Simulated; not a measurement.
**Lattice dynamics of Sr3SnO (Pm-3m)**

Task: relax Sr3SnO (Pm-3m), then find its harmonic phonons.

Program: an electronic-structure code. Level of theory: DFT PBEsol, scalar-relativistic, plane waves, PAW; PAW set soft_1. Results are calculated unless marked as measured.

## 1. The starting structure

The structure is cubic, space group Pm-3m (No. 221). Conventional cell: a = 5.120 Å, b = 5.120 Å, c = 5.120 Å, α = 90.00°, β = 90.00°, γ = 90.00°. Sr has 2 O at 2.56 Å nearest. Sn has 12 Sr at 3.62 Å nearest. Nearest to O lie 6 Sr at 2.56 Å. Farther neighbours and most contacts between anions are not listed.

## 2. Relaxation

Harmonic phonons are second derivatives at a point where the forces vanish, and they are wanted at zero stress, so atoms and cell are relaxed first.

Contents of input.yaml:

```yaml
crystal:
  lattice:
    - [5.12, 0.0, 0.0]
    - [0.0, 5.12, 0.0]
    - [0.0, 0.0, 5.12]
  atoms:
    - { symbol: Sr, position: [0.0, 0.5, 0.5] }
    - { symbol: Sr, position: [0.5, 0.0, 0.5] }
    - { symbol: Sr, position: [0.5, 0.5, 0.0] }
    - { symbol: Sn, position: [0.0, 0.0, 0.0] }
    - { symbol: O, position: [0.5, 0.5, 0.5] }
kpoints:
  mp_grid: { grid: [8, 8, 8] }
hamiltonian:
  xc: pbesol
  pseudopotentials: { kind: paw, paw: { folder: soft_1 }, xc_functional: pbe }
scf:
  occupations: { method: gaussian, width: 0.1 }
output:
  forces: true
  stress: true
  eigenvalues: true
relax:
  adjacent_minimum: "off"
  f_tol: 0.005
  max_steps: 80
  cell: { stress_tol: 0.05 }
```

Started as:

```
$ dft run input.yaml --threads 4 --pin off --max-ram 8192MiB --backend cpu --events-out ev --progress --plain --runs-dir out
```

Numbers of over 12 decimals in the logs are rounded to 6 here.

What it wrote:

```text
Engine: dft, x86_64-unknown-linux-gnu
Pseudopotentials: kind: paw
Pseudopotential: Sr, paw, valence charge 10, recommended cutoff 420 eV (normal), soft_1/Sr.paw
Pseudopotential: Sn, paw, valence charge 14, recommended cutoff 420 eV (normal), soft_1/Sn.paw
Pseudopotential: O, paw, valence charge 6, recommended cutoff 420 eV (normal), soft_1/O.paw
Functional definition: PBEsol
  exchange = pbesol_x
  correlation = pbesol_c
Crystal: 5 atoms, lattice volume = 134.218 Å³
Basis set: ecut = 420 eV, 2601 PW (Γ), exchange–correlation on 72×72×72 points (8 copies of the dense FFT grid, shifted against one another)
Bands: 30, of which v1, the nominal top of the filled ones, is band 25 counted from 1 (24 counted from 0)
Symmetry: 48 space group operations
Space group: Pm-3m (ITA 221), of the structure as read, at distance tolerance 5.1e-5 Å
k-points: 35 of 512
Non-local potential: Sr, projectors of the file, l = 0: 3, l = 1: 2, l = 2: 2
Non-local potential: Sn, projectors of the file, l = 0: 2, l = 1: 2, l = 2: 2, l = 3: 1
Non-local potential: O, projectors of the file, l = 0: 2, l = 1: 2, l = 2: 1
PAW form: soft (Blöchl's): semilocal exchange-correlation on the pseudo side does not see the compensation charge
PAW frozen core: Sr, regenerated for the run's functional, and the local potential with it (the file was generated under x = pbe(κ = 0.804, μ = 0.219515), c = pbe(β = 0.066725))
PAW frozen core: Sn, regenerated for the run's functional, and the local potential with it (the file was generated under x = pbe(κ = 0.804, μ = 0.219515), c = pbe(β = 0.066725))
PAW frozen core: O, regenerated for the run's functional, and the local potential with it (the file was generated under x = pbe(κ = 0.804, μ = 0.219515), c = pbe(β = 0.066725))
PAW one-centre angular grid: Sr, 110 points (default); XC on 64 Gauss nodes
PAW one-centre angular grid: Sn, 590 points (default); XC on 64 Gauss nodes
PAW one-centre angular grid: O, 110 points (default); XC on 64 Gauss nodes
Initial density: superposition of atomic densities (chi_scale 0.1, normalization cell, long waves kept (reshape's long-wave potential 0.00 eV rms))
Initial wavefunctions: pseudopotential atomic-orbital guess
Functional: x = pbesol(κ = 0.804, μ = 0.123457), c = pbesol(β = 0.046)
SCF iter   1: F=—  HF=-16995.501788 eV  |F-HF|=—  |Δ(HF+E_count)|=         —  Δρ=1.05e-1  dr2=1.61e1  ethr=3.10e-3  ⟨swp⟩=10.0  Hψ=6292  notcnv=0
preconditioner: auto → Kerker (q_TF=auto, 2.314 Å⁻¹)  [metal: Δε(μ)=0.120 eV  Ē_g=14.923 eV  σ=0.100 eV  W_gap=0.48  n_scr=26 (ndim 8)  ℏωp=21.3 eV  f_vac=0.000  D(μ)=0.35/eV (n_scr^D=0)]
SCF iter   2: F=—  HF=-16992.987805 eV  |F-HF|=—  |Δ(HF+E_count)|=    2.51e0  Δρ=4.29e-2  dr2=1.78e0  ethr=3.10e-3  ⟨swp⟩=4.0  Hψ=2686  notcnv=0  defer=30
[...]
preconditioner: auto → Resta (q_TF=auto, 2.320 Å⁻¹)  ε∞=2.9  [insulator: Δε(μ)=0.134 eV  Ē_g=15.594 eV  σ=0.100 eV  W_gap=0.61  n_scr=26 (ndim 8)  ℏωp=21.4 eV  f_vac=0.000  D(μ)=0.22/eV (n_scr^D=0)  ε∞_Penn≈2.9]
SCF iter   2: F=—  HF=-16992.721164 eV  |F-HF|=—  |Δ(HF+E_count)|=   1.60e-4  Δρ=2.00e-5  dr2=1.84e-7  ethr=1.04e-9  ⟨swp⟩=3.3  Hψ=2532  notcnv=0
SCF iter   3: F=—  HF=-16992.721164 eV  |F-HF|=—  |Δ(HF+E_count)|=   8.97e-8  Δρ=1.09e-5  dr2=4.07e-8  ethr=3.67e-10  ⟨swp⟩=2.0  Hψ=1431  notcnv=0
SCF iter   4: F=—  HF=-16992.721164 eV  |F-HF|=—  |Δ(HF+E_count)|=   3.13e-8  Δρ=1.05e-6  dr2=1.06e-9  ethr=8.13e-11  ⟨swp⟩=2.1  Hψ=1569  notcnv=0
SCF iter   5: F=—  HF=-16992.721164 eV  |F-HF|=—  |Δ(HF+E_count)|=  5.38e-10  Δρ=3.52e-7  dr2=1.59e-10  ethr=2.11e-12  ⟨swp⟩=2.1  Hψ=1268  notcnv=0
SCF iter   6: F=-16992.721164 eV  HF=-16992.721164 eV  |F-HF|=1.09e-11  |Δ(HF+E_count)|=  6.55e-11  Δρ=7.05e-8  dr2=2.33e-12  ethr=1.00e-12  ⟨swp⟩=6.2  Hψ=4483  notcnv=0
SCF 4 converged in 6 iterations: F = -16992.721164 eV  dr2 = 2.33e-12
relax step   4: F+E_penalty+E_count = -16992.72116405 eV  Δ(F+E_penalty+E_count) = +7.861e-4 eV  max|allowed force component| = 5.476e-30 eV/Å  Δτ_max = 0.0000 Å  P = -0.022 GPa  Ω = 132.099 Å³  stress off target by 2.22e-2 GPa  SCF on the basis re-selected at this cell (its energy is not comparable with the rows above)  (6 SCF iters)
basis re-selected at this cell: Δ(F+E_penalty+E_count) = +7.861e-4 eV, ΔP = -0.010 GPa vs the last step (what re-selecting the basis moved, of the pressure what is left beyond the Pulay correction that the steps carried, after the strain that the cell walked since its last selection, with what the two solves' SCF thresholds leave and, on support functions, any second-order correction that the steps lacked; it is no m [...]
SCF converged after 6 iterations
Free energy (F): -16992.721164 eV
Harris-Foulkes:  -16992.721164 eV  (|F-HF|=1.09e-11)
Internal energy: -16992.720083 eV  (E = F + TS)
E sigma→0 (E₀):  -16992.720624 eV
Entropy (-TS):   -0.001081 eV (-0.216 meV/atom)
Fermi energy:    9.422202 eV
--- Per-component energies (eV) ---
  E_band       = -346.265956
  E_kinetic    = 1039.089520
  E_local      = -3416.513381  (includes V_loc(G=0)·N_el)
  E_nonlocal   = 902.005653
  E_hartree    = 1133.144306
  E_xc         = -719.039441
  E_vxc        = -640.546351  (∫ρ·V_xc dr)
  E_paw        = -12373.112719  (= ΣΔE_a)
  E_vpaw       = -496.590997  (= ΣTr[D̂ρ^β])
  E_aug_tail   = 0.001010  (compensation charges beyond the density's cutoff)
  E_ewald      = -3559.018202
  E_core_change = 0.723171  (= ΣΔE_core)
  E_smearing   = -0.001081  (= −TS)
  E_closure    = 0.000000  (closes the sum)
  Σ components = -16992.721164   (vs F -16992.721164, Δ=0.00e0)
--- Forces (eV/Å), atoms counted from 1 ---
  atom   1  Sr    -0.00000000     0.00000000     0.00000000
  atom   2  Sr    -0.00000000    -0.00000000    -0.00000000
  atom   3  Sr     0.00000000     0.00000000    -0.00000000
  atom   4  Sn     0.00000000     0.00000000     0.00000000
  atom   5  O      0.00000000     0.00000000     0.00000000
  max |Σ_I F_I| component: 9.43e-30 eV/Å
--- Stress (GPa, compression-positive) ---
       -0.022181       0.000000      -0.000000
        0.000000      -0.022181       0.000000
       -0.000000       0.000000      -0.022181
  P = ⅓ Tr σ = -0.0222 GPa (-0.222 kbar)
--- Band table (eV; the first three rows and the last of 35) ---
  k-point 0: bands = [... 21 lower, 5.9722, 9.3220, 9.3220, 9.6328, 9.6328, 9.6328, 10.0520, 10.0520, ... 1 higher]
  k-point 1: bands = [... 21 lower, 5.9517, 8.5239, 9.3134, 9.3134, 9.4561, 9.9990, 10.1073, 10.4920, ... 1 higher]
  k-point 2: bands = [... 21 lower, 5.9043, 7.5615, 8.9659, 8.9659, 9.8336, 10.2599, 10.4566, 11.2041, ... 1 higher]
  k-point 34: bands = [... 21 lower, 4.4879, 8.4745, 8.4745, 8.4745, 10.3773, 10.3773, 10.3773, 12.3581, ... 1 higher]
--- Relaxed structure (3 steps of the walk, 3 accepted, 1 SCFs on fresh bases) ---
  F+E_penalty+E_count = -16992.72116405 eV   max|allowed force component| = 5.476e-30 eV/Å   (the final SCF, on the basis selected at the relaxed cell)
  cell:  # Å, volume = 132.0994 Å³
    - [5.092921, 0, 0]
    - [0, 5.092921, 0.0]
    - [0, 0.0, 5.092921]
  atoms:
    - { symbol: Sr, position: [0, 0.5, 0.5] }
    - { symbol: Sr, position: [0.5, 0, 0.5] }
    - { symbol: Sr, position: [0.5, 0.5, 0] }
    - { symbol: Sn, position: [0, 0, 0] }
    - { symbol: O, position: [0.5, 0.5, 0.5] }
```

It took 22 s on 4 threads of Intel Xeon at 2.50GHz (Skylake/Cascade Lake), shared host; peak memory 0.54 GiB.

Relaxation path:

| step | energy less that of the first step (eV) | largest force component (eV/Å) | pressure (GPa) | volume (Å³) |
| --- | --- | --- | --- | --- |
| 1 | 0.0000 | 0.0000 | -0.77 | 134.22 |
| 2 | -0.0049 | 0.0000 | 0.46 | 130.88 |
| 3 | -0.0061 | 0.0000 | -0.01 | 132.10 |
| 4* | -0.0053 | 0.0000 | -0.02 | 132.10 |

Relaxation steps marked * repeat the geometry before them on a plane-wave basis chosen anew for their cell, so energy and pressure can jump there.

The run keeps the 48 symmetry operations that it works with, so distortions that break them were not tested.

```csv
"conventional cell, symmetrised",before,after,change
a (Å),5.120,5.093,-0.5 %
b (Å),5.120,5.093,-0.5 %
c (Å),5.120,5.093,-0.5 %
volume (Å³/atom),26.84,26.42,-1.6 %
```

Final coordinates:

```xyz
5
Lattice="5.0929 0.0000 0.0000 0.0000 5.0929 0.0000 0.0000 0.0000 5.0929" Properties=species:S:1:pos:R:3 pbc="T T T"
Sr    0.0000    2.5465    2.5465
Sr    2.5465    0.0000    2.5465
Sr    2.5465    2.5465    0.0000
Sn    0.0000    0.0000    0.0000
O     2.5465    2.5465    2.5465
```

Numbers from this step:

| Item | Value |
| --- | --- |
| pressure | -0.02218 GPa |
| volume per atom | 26.42 Å³ |
| gap on the k-mesh | 0 eV |

In this step the volume went from 26.84 to 26.42 Å³/atom.

## 3. Tight relaxation

Phonons need a cell at rest on their own settings, so the relaxation is repeated with tight tolerances on forces and stress, using the mesh and the filling of the phonon run that follows.

input.yaml, the sections that differ from step 2:

```yaml
crystal:
  lattice:
    - [5.0929212776, 0.0, 0.0]
    - [0.0, 5.0929212776, 0.0]
    - [0.0, 0.0, 5.0929212776]
  atoms:
    - { symbol: Sr, position: [0.0, 0.5, 0.5] }
    - { symbol: Sr, position: [0.5, 0.0, 0.5] }
    - { symbol: Sr, position: [0.5, 0.5, 0.0] }
    - { symbol: Sn, position: [0.0, 0.0, 0.0] }
    - { symbol: O, position: [0.5, 0.5, 0.5] }
scf:
  occupations: { method: methfessel_paxton, width: 0.2 }
relax:
  adjacent_minimum: "off"
  f_tol: 0.001
  max_steps: 60
  cell: { stress_tol: 0.01 }
# kpoints, hamiltonian, output: as in step 2
```

What it wrote:

```text
[...]
Crystal: 5 atoms, lattice volume = 132.099 Å³
Basis set: ecut = 420 eV, 2553 PW (Γ), exchange–correlation on 72×72×72 points (8 copies of the dense FFT grid, shifted against one another)
Bands: 30, of which v1, the nominal top of the filled ones, is band 25 counted from 1 (24 counted from 0)
Symmetry: 48 space group operations
[...]
k-points: 35 of 512
[...]
--- Relaxed structure (3 steps of the walk, 3 accepted, 1 SCFs on fresh bases) ---
[...]
cell:  # Å, volume = 132.0364 Å³
    - [5.092112, 0, 0]
    - [0, 5.092112, 0.0]
    - [0, 0.0, 5.092112]
  atoms:
    - { symbol: Sr, position: [0, 0.5, 0.5] }
    - { symbol: Sr, position: [0.5, 0, 0.5] }
    - { symbol: Sr, position: [0.5, 0.5, 0] }
    - { symbol: Sn, position: [0, 0, 0] }
    - { symbol: O, position: [0.5, 0.5, 0.5] }
[key lines of the parts left out:]
SCF converged after 7 iterations
Free energy (F): -16992.720488 eV
Fermi energy:    9.436616 eV
P = ⅓ Tr σ = -0.0003 GPa (-0.003 kbar)
```

Wall time 23 s (4 threads); peak memory 0.53 GiB.

Little changed from the start: no atom moved by 0.005 Å and no cell edge by 0.1 %.

This step gave:

```
pressure        : -3.46e-4 GPa
volume per atom : 26.41 Å³
```

The forces vanish by symmetry and the pressure is 0.000 GPa, within the tolerances set. The cell now holds 26.41 Å³/atom.

## 4. Modes at Γ

The zone centre comes first: it holds the modes that light can see, as far as symmetry allows. No field response is asked, since the mesh shows no gap.

input.yaml, the sections that differ from step 3:

```yaml
crystal:
  lattice:
    - [5.0921117534, 0.0, 0.0]
    - [0.0, 5.0921117534, 0.0]
    - [0.0, 0.0, 5.0921117534]
  atoms:
    - { symbol: Sr, position: [0.0, 0.5, 0.5] }
    - { symbol: Sr, position: [0.5, 0.0, 0.5] }
    - { symbol: Sr, position: [0.5, 0.5, 0.0] }
    - { symbol: Sn, position: [0.0, 0.0, 0.0] }
    - { symbol: O, position: [0.5, 0.5, 0.5] }
output:
  eigenvalues: true
phonons:
  method: dfpt
# kpoints, hamiltonian, scf: as in step 3
# relax: removed
```

What it wrote:

```text
zone centre: on kpoints.mp_grid the ground state, and the responses unless they are solved on pairs of k-points, stand on 125 of the mesh's 512 k-points, reduced under 8 symmetry operations, with k and −k counted as one. Each operation leaves every solved displacement unchanged or reverses it
[...]
Crystal: 5 atoms, lattice volume = 132.036 Å³
Basis set: ecut = 420 eV, 2553 PW (Γ), exchange–correlation on 72×72×72 points (8 copies of the dense FFT grid, shifted against one another)
Bands: 30, of which v1, the nominal top of the filled ones, is band 25 counted from 1 (24 counted from 0)
Symmetry: 48 space group operations
k-points: 125 of 512 (irreducible under 8 space group operations)
[...]
SCF iter   1: F=—  HF=-16995.416093 eV  |F-HF|=—  |Δ(HF+E_count)|=         —  Δρ=1.04e-1  dr2=1.53e1  ethr=3.10e-3  ⟨swp⟩=9.9  Hψ=48883  notcnv=0
automatic band count: the SCF goes on with 35 bands, as 30 were too few: they end inside the smearing window of the response
[...]
SCF iter   2: F=—  HF=-16993.083669 eV  |F-HF|=—  |Δ(HF+E_count)|=    2.33e0  S|Δr|=    0.00e0  Δρ=3.31e-2  dr2=2.04e0  ethr=3.10e-3  ⟨swp⟩=3.0  Hψ=9585  notcnv=0  defer=510
[...]
SCF iter  11: F=-16992.720488 eV  HF=-16992.720488 eV  |F-HF|=1.09e-11  |Δ(HF+E_count)|=  7.28e-12  S|Δr|=    0.00e0  Δρ=7.27e-8  dr2=5.36e-12  ethr=1.00e-12  ⟨swp⟩=16.6  Hψ=30168  notcnv=0
SCF 1 converged in 11 iterations: F = -16992.720488 eV  dr2 = 5.36e-12
[...]
DFPT response loops at Γ: preconditioner auto → Kerker (q_TF=auto, 2.321 Å⁻¹) (partly filled bands, converged f_vac=0.000); β = 1.00, the filter's whole step (`scf.mixing.beta` (0.50) is not read by the response loops under this deck's `scf.mixing.preconditioner`; to damp them name `kerker` or `kerker_dos`, under which they read `scf.mixing.beta`, and type it under 1.00, their step now; both keys bind the ground state too); Broyden in place of MSR1
SCF converged after 11 iterations
[...]
Free energy (F): -16992.720488 eV
[...]
Internal energy: -16992.720923 eV  (E = F + TS)
E sigma→0 (E₀):  -16992.720597 eV
Entropy (-TS):   0.000436 eV (0.087 meV/atom)
Fermi energy:    9.436616 eV
[...]
--- Band table (eV; the first three rows and the last of 125) ---
  k-point 0: bands = [... 21 lower, 5.9771, 9.3269, 9.3269, 9.6386, 9.6386, 9.6386, 10.0568, 10.0568, ... 6 higher]
  k-point 1: bands = [... 21 lower, 5.9567, 8.5291, 9.3188, 9.3188, 9.4611, 10.0049, 10.1121, 10.4973, ... 6 higher]
  k-point 2: bands = [... 21 lower, 5.9092, 7.5666, 8.9710, 8.9710, 9.8388, 10.2648, 10.4628, 11.2097, ... 6 higher]
  k-point 124: bands = [... 21 lower, 4.4915, 8.4801, 8.4801, 8.4801, 10.3832, 10.3832, 10.3832, 12.3640, ... 6 higher]
--- Phonons (Γ-DFPT): 4 representative perturbations + reference, on 125 of 512 k-points (Σ response iterations 12) ---
  k mesh reduced under 8 symmetry operations, with k and −k counted as one. Each operation leaves every solved displacement unchanged or reverses it
  ASR residual: 9.084e-5 → 0.000e0 eV/Å²; symmetrization residual: 3.232e-6 eV/Å²
  ASR residual per site (eV/Å²): 6.48e-5 6.48e-5 6.48e-5 1.49e-5 9.08e-5
  Γ frequencies (cm⁻¹): 0.00 0.00 0.00 85.45 85.45 85.45 85.47 85.47 85.47 160.42 160.42 160.42 246.74 246.74 246.74
  non-analytic LO–TO correction: not included (Born effective charges unavailable; polar crystals: no LO–TO splitting at Γ)
```

The job ended after 2.2 min (4 threads; peak memory 1.8 GiB; 7.8 min of CPU time).

Reading the cycles: dr2 is the Hartree energy of the density residual (eV), the measure of convergence; HF is the Harris–Foulkes estimate of the energy, which meets the free energy F at convergence.

This step gave:

| Quantity | Value |
| --- | --- |
| sum-rule residual before enforcement | 9.08e-5 eV/Å² |
| point group | m-3m |
| highest optical mode at the zone centre (no LO-TO term) | 246.7 cm⁻¹ |
| lowest optical zone-centre mode | 85.45 cm⁻¹ |

Patterns of degenerate modes are one choice out of their space. Modes at Γ, with each element's share of the kinetic energy:

| mode | frequency (cm⁻¹) | symmetry | Sr % | Sn % | O % |
| --- | --- | --- | --- | --- | --- |
| 1 | 0.0 | acoustic | 66 | 30 | 4 |
| 2 | 0.0 | acoustic | 66 | 30 | 4 |
| 3 | 0.0 | acoustic | 66 | 30 | 4 |
| 4 | 85.5 | not assigned | 30 | 70 | 0 |
| 5 | 85.5 | not assigned | 30 | 70 | 0 |
| 6 | 85.5 | not assigned | 30 | 70 | 0 |
| 7 | 85.5 | not assigned | 100 | 0 | 0 |
| 8 | 85.5 | not assigned | 100 | 0 | 0 |
| 9 | 85.5 | not assigned | 100 | 0 | 0 |
| 10 | 160.4 | T1u | 100 | 0 | 0 |
| 11 | 160.4 | T1u | 100 | 0 | 0 |
| 12 | 160.4 | T1u | 100 | 0 | 0 |
| 13 | 246.7 | T1u | 4 | 0 | 96 |
| 14 | 246.7 | T1u | 4 | 0 | 96 |
| 15 | 246.7 | T1u | 4 | 0 | 96 |

Displacements in mode 6 (85.5 cm⁻¹), the largest set to 1:
```
Sr1  0.18 -0.30 -0.44
Sr2  0.17 -0.31 -0.44
Sr3  0.17 -0.30 -0.45
Sn4 -0.40  0.69  1.00
O5   0.07 -0.13 -0.19
```

Displacements in mode 15 (246.7 cm⁻¹), the largest set to 1:
```
Sr1  0.00 -0.05 -0.02
Sr2  0.00 -0.05 -0.02
Sr3  0.00 -0.05 -0.02
Sn4  0.00 -0.02 -0.01
O5   0.00  1.00  0.39
```

Before it was imposed, the acoustic sum rule was missed by 9.1e-5 eV/Å². Small misses are needed for a sound result but don't prove that mesh and cutoff are converged. The lowest optical mode is real, 85.5 cm⁻¹.

(Part 1 of 2 ends here.)

[Logs are printed without paths, hosts, clocks, repeated set-up lines and the standing remarks that a program may print on its own settings, such as how far it seeks lower states.]

[Hosts, paths, dates, database ids (printed as entryN), source tags and the programs' standing remarks are cut or masked in the printed files.]
